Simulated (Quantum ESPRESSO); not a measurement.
## ZrB2: heat capacity C_V against temperature, fitted and tested on a withheld row

System: ZrB2, 1 Zr and 2 B in the cell, space group P6/mmm. Cell as run: a = 3.170, b = 3.170, c = 3.540 Å, angles 90.0, 90.0, 120.0°, 3 atoms. From the study “ZrB2 (P6/mmm): phonons by linear response”.

Method: DFT PBE, scalar-relativistic, plane waves, GBRV ultrasoft pseudopotentials (Quantum ESPRESSO 7.5). Settings shared by all rows: cutoff 40 Ry, 15×15×10 k-mesh, Marzari-Vanderbilt occupations, smearing width 0.02 Ry, 3×3×2 q-mesh, acoustic sum rule “crystal”, DOS mesh 16×16×13. These are harmonic frequencies at zero temperature: anharmonic shifts and linewidths and thermal expansion are left out. The q mesh stands for a supercell only 7.1 Å across, so branches between the solved wavevectors are rough.

Harmonic thermodynamic functions per atom, summed over the density of states scaled to three modes an atom; melting is ignored.

Results; the value marked ? is withheld:

```tsv
temperature (K)	heat capacity C_V (J/mol-atom/K)
0	0.00
50	0.70
100	4.10
200	11.09
300	16.20
400	19.21
500	20.97
600	22.06
700	22.76
800	?
900	23.58
1000	23.83
```

Fit the rows given and predict the heat capacity C_V at temperature = 800 K.

**Law.** At high temperature the harmonic heat capacity approaches 3R as C_V = 3R (1 − Θ²/20T²), a straight line in 1/T², with Θ the second-moment Debye temperature. Only rows above 0.85 × 3R are used. In symbols, C_V = c0 + c1 (10⁴/T²), with heat capacity C_V in J/mol-atom/K.

**Fit.** Least squares on 4 rows: the means are 0.017633 for 10⁴/T² and 23.0575 for the value; the sums about the means are Sxx = 1.9684e-4 and Sxy = -0.0196041. So c1 = Sxy/Sxx = -99.596 and c0 = 23.0575 − c1 × 0.017633 = 24.8137.

```tsv
temperature (K)	10⁴/T²	computed	fit	computed − fit
600	0.027778	22.06	22.047	0.013
700	0.020408	22.76	22.781	-0.021
900	0.012346	23.58	23.584	-0.004
1000	0.01	23.83	23.818	0.012
```

The intercept, 24.81, stands against 3R = 24.94 J/(mol K). From the slope, Θ = √(−20 × 10⁴ c1 / c0) = 896 K. The 1/T⁴ term that the line leaves out flattens the slope, so this Θ is somewhat low.

**Prediction.** At temperature = 800 K, 10⁴/T² = 0.015625, so the law predicts 23.258 J/mol-atom/K. The computed value is 23.24 J/mol-atom/K, 0.018 below the prediction (0.1 % of it). The row lies between fitted rows, so this is an interpolation. The miss is 1.3 times the rms residual of the fit, 0.014.

Wall times in the study that this comes from, which may hold more runs than are used here (PBE, ZrB2, 3 atoms, k-mesh 15×15×10, cutoff 40 Ry, q-mesh 3×3×2), on shared hosts:

| program | run | hardware | wall time |
| --- | --- | --- | --- |
| Quantum ESPRESSO's ph.x | phonons by linear response | 4 MPI ranks of AMD EPYC 7R13 (Zen 3) | 23 min |
| Quantum ESPRESSO's matdyn.x | phonon density of states, Eliashberg function | 1 thread of AMD EPYC 7R13 (Zen 3) | 58 s |

Each time is that of one step. Some steps read the files of earlier runs, which need not all be listed here.

[Host names and launcher messages were left out of these logs when they were recorded.]

[Logs are printed without paths, hosts, clocks, repeated set-up lines and the standing remarks that a program may print on its own settings, such as how far it seeks lower states.]

[Hosts, paths, dates, database ids (printed as entryN), source tags and the programs' standing remarks are cut or masked in the printed files.]
